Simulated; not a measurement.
# Formation energy and levels of the complex V_O-H in LuVO4 (I4_1/amd), part 2 of 2

Charge states of V_O-H in LuVO4 (I4_1/amd), set against the band edges. Model: a cell of 24 host atoms with 1 O taken out and 1 H put in.

Place-levels on r2SCAN runs: charge-transition levels and formation energies with image-charge correction and potential alignment at the atomic sites; PAW set soft_1.

So far. Step 5 (place-levels, r2SCAN, k-mesh 1x1x1 Gamma): Under r2SCAN the gap is 3.34 eV, (+2/+1) -0.01 (outside the gap), (+1/0) 2.63 eV. Step 6 (Levels against the band edges, r2SCAN, k-mesh 1x1x1 …): Under r2SCAN the gap is 3.34 eV, (+2/+1) 0.00 (with band filling), (+1/0) 2.73 eV; the stage before (r2SCAN, at other k-points) gave a gap of 3.34 eV and levels within 0.10 eV of these.

### Step 7. Placing the levels, r2SCAN, k-mesh 2x2x2 Gamma

The energy is taken again at a 2×2×2 Γ-centred mesh, on the same structure.

qp1.s2/input.yaml reads:

```yaml
crystal:
  checkpoint: "../qp1.relax.run"
  host: checkpoint
total_charge: 1
basis:
  ecutwfc: 500
  xc_grid: 2
hamiltonian:
  xc: r2scan
  pseudopotentials: { kind: paw, paw: { folder: soft_1 } }
kpoints:
  mp_grid: { grid: [2, 2, 2] }
scf:
  occupations: { method: fermi_dirac, width: 0.01 }
  max_iter: 100
output:
  forces: true
  eigenvalues: true
  charged_corrections:
    epsilon: [4.18, 4.18, 5.02]
    static_epsilon: [10.08, 10.08, 17.57]
    defect_position: [0.813122, 0.5, 0.574667]
checkpoint:
  read: "../qp1.relax.run"
  write: "../qp1.s2.run"
  compress: false
  write_wavefunctions: false
  write_every: 100000
```

Wall time 9.1 s (8 threads of Arm Neoverse V1, shared host); peak memory 2.3 GiB.

levels.s2.yaml reads:

```yaml
host:
  run: host.s2.run
  levels_from: { run: edges.s2.run }
states: [q0_M1.s2.run, qp1.s2.run, qp2_M1.s2.run]
geometry_from:
  q0_M1.s2.run: q0_M1.relax.run
  qp1.s2.run: qp1.relax.run
  qp2_M1.s2.run: qp2_M1.relax.run
  host.s2.run: host.relax.run
chemical_potentials:
  O:
    energy: -565.989614
    dataset: <sha256 of the dataset>
  H:
    energy: -15.945394
    dataset: "<sha256 of the dataset>"
```

On the command line:

```sh
dft place-levels levels.s2.yaml -- --threads 8 --pin off --max-ram 15073MiB
```

Elapsed: 0.17 s, on 8 threads.

Under r2SCAN the gap is 3.34 eV, (+2/+1) 0.05, (+1/0) 2.70 eV; the stage before (r2SCAN, at other k-points) gave a gap of 3.34 eV and levels within 0.05 eV of these.

### Step 8. Levels against the band edges, r2SCAN, k-mesh 2x2x2 shifted

The energy is taken again at a 2×2×2 shifted mesh, on the same structure.

qp1.s3/input.yaml, as its differences from qp1.s2/input.yaml of step 7:

```diff
@@ -11,3 +11,3 @@
 kpoints:
-  mp_grid: { grid: [2, 2, 2] }
+  mp_grid: { grid: [2, 2, 2], shift: [0.5, 0.5, 0.5] }
 scf:
@@ -24,3 +24,3 @@
   read: "../qp1.relax.run"
-  write: "../qp1.s2.run"
+  write: "../qp1.s3.run"
   compress: false
```

Run time: 9.8 s. Hardware: 8 threads; peak memory 1.4 GiB.

levels.s3.yaml reads:

```yaml
host:
  run: host.s3.run
  levels_from: { run: edges.s3.run }
states: [q0_M1.s3.run, qp1.s3.run, qp2_M1.s3.run]
geometry_from:
  q0_M1.s3.run: q0_M1.relax.run
  qp1.s3.run: qp1.relax.run
  qp2_M1.s3.run: qp2_M1.relax.run
  host.s3.run: host.relax.run
chemical_potentials:
  O:
    energy: -565.989614
    dataset: <sha256 of the dataset>
  H:
    energy: -15.945394
    dataset: "<sha256 of the dataset>"
```

On the command line:

```sh
dft place-levels levels.s3.yaml -- --threads 8 --pin off --max-ram 15073MiB
```

It took 0.17 s on 8 threads.

Under r2SCAN the gap is 3.34 eV, (+2/+1) -0.01 (outside the gap) (with band filling), (+1/0) 2.70 eV; the stage before (r2SCAN, at other k-points) gave a gap of 3.34 eV and levels within 0.06 eV of these.

### Step 9. place-levels, r2SCAN, k-mesh 3x3x3 Gamma

The energy is taken again at a 3×3×3 Γ-centred mesh, on the same structure.

qp1.s4/input.yaml, as its differences from qp1.s3/input.yaml of step 8:

```diff
@@ -11,3 +11,3 @@
 kpoints:
-  mp_grid: { grid: [2, 2, 2], shift: [0.5, 0.5, 0.5] }
+  mp_grid: { grid: [3, 3, 3] }
 scf:
@@ -24,3 +24,3 @@
   read: "../qp1.relax.run"
-  write: "../qp1.s3.run"
+  write: "../qp1.s4.run"
   compress: false
```

Wall time 29 s (8 threads); peak memory 2.6 GiB; 3.8 min of CPU time.

levels.s4.yaml reads:

```yaml
host:
  run: host.s4.run
  levels_from: { run: edges.s4.run }
states: [q0_M1.s4.run, qp1.s4.run, qp2_M1.s4.run]
geometry_from:
  q0_M1.s4.run: q0_M1.relax.run
  qp1.s4.run: qp1.relax.run
  qp2_M1.s4.run: qp2_M1.relax.run
  host.s4.run: host.relax.run
chemical_potentials:
  O:
    energy: -565.989614
    dataset: <sha256 of the dataset>
  H:
    energy: -15.945394
    dataset: "<sha256 of the dataset>"
```

On the command line:

```sh
dft place-levels levels.s4.yaml -- --threads 8 --pin off --max-ram 15073MiB
```

It took 0.18 s on 8 threads.

Under r2SCAN the gap is 3.34 eV, (+2/+1) 0.02, (+1/0) 2.70 eV; the stage before (r2SCAN, at other k-points) gave a gap of 3.34 eV and levels within 0.03 eV of these.

### Step 10. Side by side

Levels between neighbouring charges, in eV above each run's own valence top:

|  | gap (eV) | (+2/+1) | (+1/0) | CPU time a state at this stage (restarts are quicker than cold starts) |
| --- | --- | --- | --- | --- |
| r2SCAN, 2×2×2 shifted mesh | 3.34 | -0.01 | 2.70 | 2.8 min |
| k-mesh 1x1x1 Gamma | 3.34 | -0.01 | 2.63 | 37 s |
| k-mesh 1x1x1 zone corner | 3.34 | 0.00 | 2.73 | 40 s |
| k-mesh 2x2x2 Gamma | 3.34 | 0.05 | 2.70 | 2.4 min |
| k-mesh 2x2x2 shifted | 3.34 | -0.01 | 2.70 | 2.4 min |
| k-mesh 3x3x3 Gamma | 3.34 | 0.02 | 2.70 | 8.1 min |

Cost of the single points in the series (mean over the states), on Arm Neoverse V1, shared host:

| setting | threads | wall time | peak memory (GiB) | SCF cycles | plane waves |
| --- | --- | --- | --- | --- | --- |
| k-mesh 1x1x1 Gamma | 8 | 5.4 s | 0.81 | 13 | 7771 |
| k-mesh 1x1x1 zone corner | 8 | 5.8 s | 1.0 | 15 | 7771 |
| k-mesh 2x2x2 Gamma | 8 | 19 s | 2.6 | 11 | 7771 |
| k-mesh 2x2x2 shifted | 8 | 19 s | 2.3 | 10 | 7771 |
| k-mesh 3x3x3 Gamma | 8 | 62 s | 3.0 | 11 | 7771 |

### Step 11. Outcome

* gap of the host: 3.34 eV (r2SCAN)
* level (plus 2/plus 1): 0.01 eV below the valence top (-0.02 eV above the valence top without the band-filling term)
* level (plus 1/0): 2.70 eV above the valence top
* lowest of the charges placed, just above the valence top (0.02 eV): +1
* lowest of the charges placed, just below the conduction bottom (0.02 eV): 0
* lowest formation energy at mid-gap of the charges run, elemental references: 3.70 eV

Of the charges placed (0, +1 and +2), the lowest changes at 2.70 eV (+1/0) above the valence top, in a gap of 3.34 eV. Charges below 0 were not placed, so these runs say nothing of levels that involve them. States placed: +2 at 1 μB; +1 at 0 μB; 0 at 1 μB. Other spin states or structures, where not listed, weren't placed. The program finds carriers beyond a band edge of the host and adds a band-filling term at charge +2 (-0.01 eV); steps to such a charge show no bound level, and a defect level inside a band would be read the same way. Against the last setting (k-mesh 3x3x3 Gamma) the levels differ by up to 0.07 eV at k-mesh 1x1x1 Gamma, 0.03 eV at k-mesh 1x1x1 zone corner, 0.03 eV at k-mesh 2x2x2 Gamma, 0.03 eV at k-mesh 2x2x2 shifted; coarse members of the series are not the defect's levels. H is taken at its element; compounds, which aren't counted here, bound the chemical potentials and would shift these formation energies. Going from one point at (¼, ¼, ¼) to a 2×2×2 shifted mesh moves the levels that carry no band-filling term by up to 0.02 eV and formation energies against the elements by up to 0.02 eV; band-filling terms, which differ between samplings, are in these energies. The program doubts the alignment of potentials for at least one state, a sign that the cell is small. Limits: the images are only 6.2 Å apart; r2SCAN makes the gap too small and tends to spread out bound carriers; where a gas molecule sets a chemical potential or the host's formation energy, its binding is uncorrected; spin–orbit coupling, which can matter with heavy atoms, is left out; force components of up to 0.17 eV/Å remain in a run at the final settings.

[Logs are printed without paths, hosts, clocks, repeated set-up lines and the standing remarks that a program may print on its own settings, such as how far it seeks lower states.]

[Hosts, paths, dates, database ids (printed as entryN), source tags and the programs' standing remarks are cut or masked in the printed files.]

[Where a table of states has a column of steps, it counts the stored structures, which are thinned; the runs took as many ionic steps or more.]

[A defect's name tells the site on which it was built; relaxed atoms can leave that site.]

[For some hosts the program warned that the k-mesh of the response run may be too coarse for force constants and the static dielectric constant; such warnings are not shown here.]
